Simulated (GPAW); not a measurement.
# Calculated records

### Quasiparticle gap of Cs2SnBr6 (Fm-3m) in GPAW

The structure is cubic, space group Fm-3m (No. 225). Conventional cell: a = 10.986 Å, b = 10.986 Å, c = 10.986 Å, α = 90.00°, β = 90.00°, γ = 90.00°. Nearest to Cs lie 12 Br at 3.89 Å. Nearest to Sn lie 6 Br at 2.63 Å. Nearest to Br lie 1 Sn at 2.63 Å and 4 Cs at 3.89 Å. Farther neighbours and most contacts between anions are not listed.

| Item | Value |
| --- | --- |
| method | DFT, LDA, plane waves, PAW (and 1 further level or step) |
| program | GPAW 26.7.0 |
| settings of one run | cutoff 450 eV, GPAW PAW setups 1.2.1 data release, 2×2×2 k-mesh, nbands 548 |
| notes | The cell and positions are those that the Materials Project relaxed with its own functionals (PBE, PBE+U or r2SCAN), kept fixed. Limits: no spin-orbit coupling. Bands and cutoff are finite, so the gap is not at the basis limit. The miss can reach some tenths of an eV and take either sign; the mesh is an error of its own. The 2×2×2 mesh is coarse for this cell, which bears on the long-range parts of exchange and screening. |
| LDA gap | 1.24 eV, direct |
| G0W0 gap on the mesh | 3.41 eV |
| GW settings | 2×2×2 mesh, 538 bands, screening to 80 eV, Godby-Needs plasmon pole |
| known limits | not at the basis limit; no spin-orbit coupling; coarse k mesh |

G0W0 moves the gap on the mesh from 1.24 eV to 3.41 eV (+2.18 eV), with Z of 0.80 and 0.82 at the edges. Only 1 of the mesh's irreducible points was corrected, so a valley elsewhere could overtake.

Measured cost of this study's runs, whether or not they are used above (GPAW, LDA, Cs2SnBr6, 9 atoms, cutoff 450 eV), on shared hosts:

| run | k-mesh | bands | screening cutoff | frequencies | hardware | wall time |
| --- | --- | --- | --- | --- | --- | --- |
| SCF | 4×4×4 | – | – | – | 4 MPI ranks of Intel Xeon Platinum 8488C (Sapphire Rapids) | 95 s |
| states at fixed density | 2×2×2 | 548 | – | – | 3 MPI ranks of Intel Xeon Platinum 8488C (Sapphire Rapids) | 5.4 min |
| G0W0 | 2×2×2 | 538 | 80 eV | plasmon pole | 4 MPI ranks of Intel Xeon Platinum 8488C (Sapphire Rapids) | 3.3 min |

Each time is that of one step. Some steps read the files of earlier runs, which need not all be listed here.

[Runs of the session that timed out or met a known fault of the program may be left out.]

[Hosts, paths, dates, database ids (printed as entryN), source tags and the programs' standing remarks are cut or masked in the printed files.]
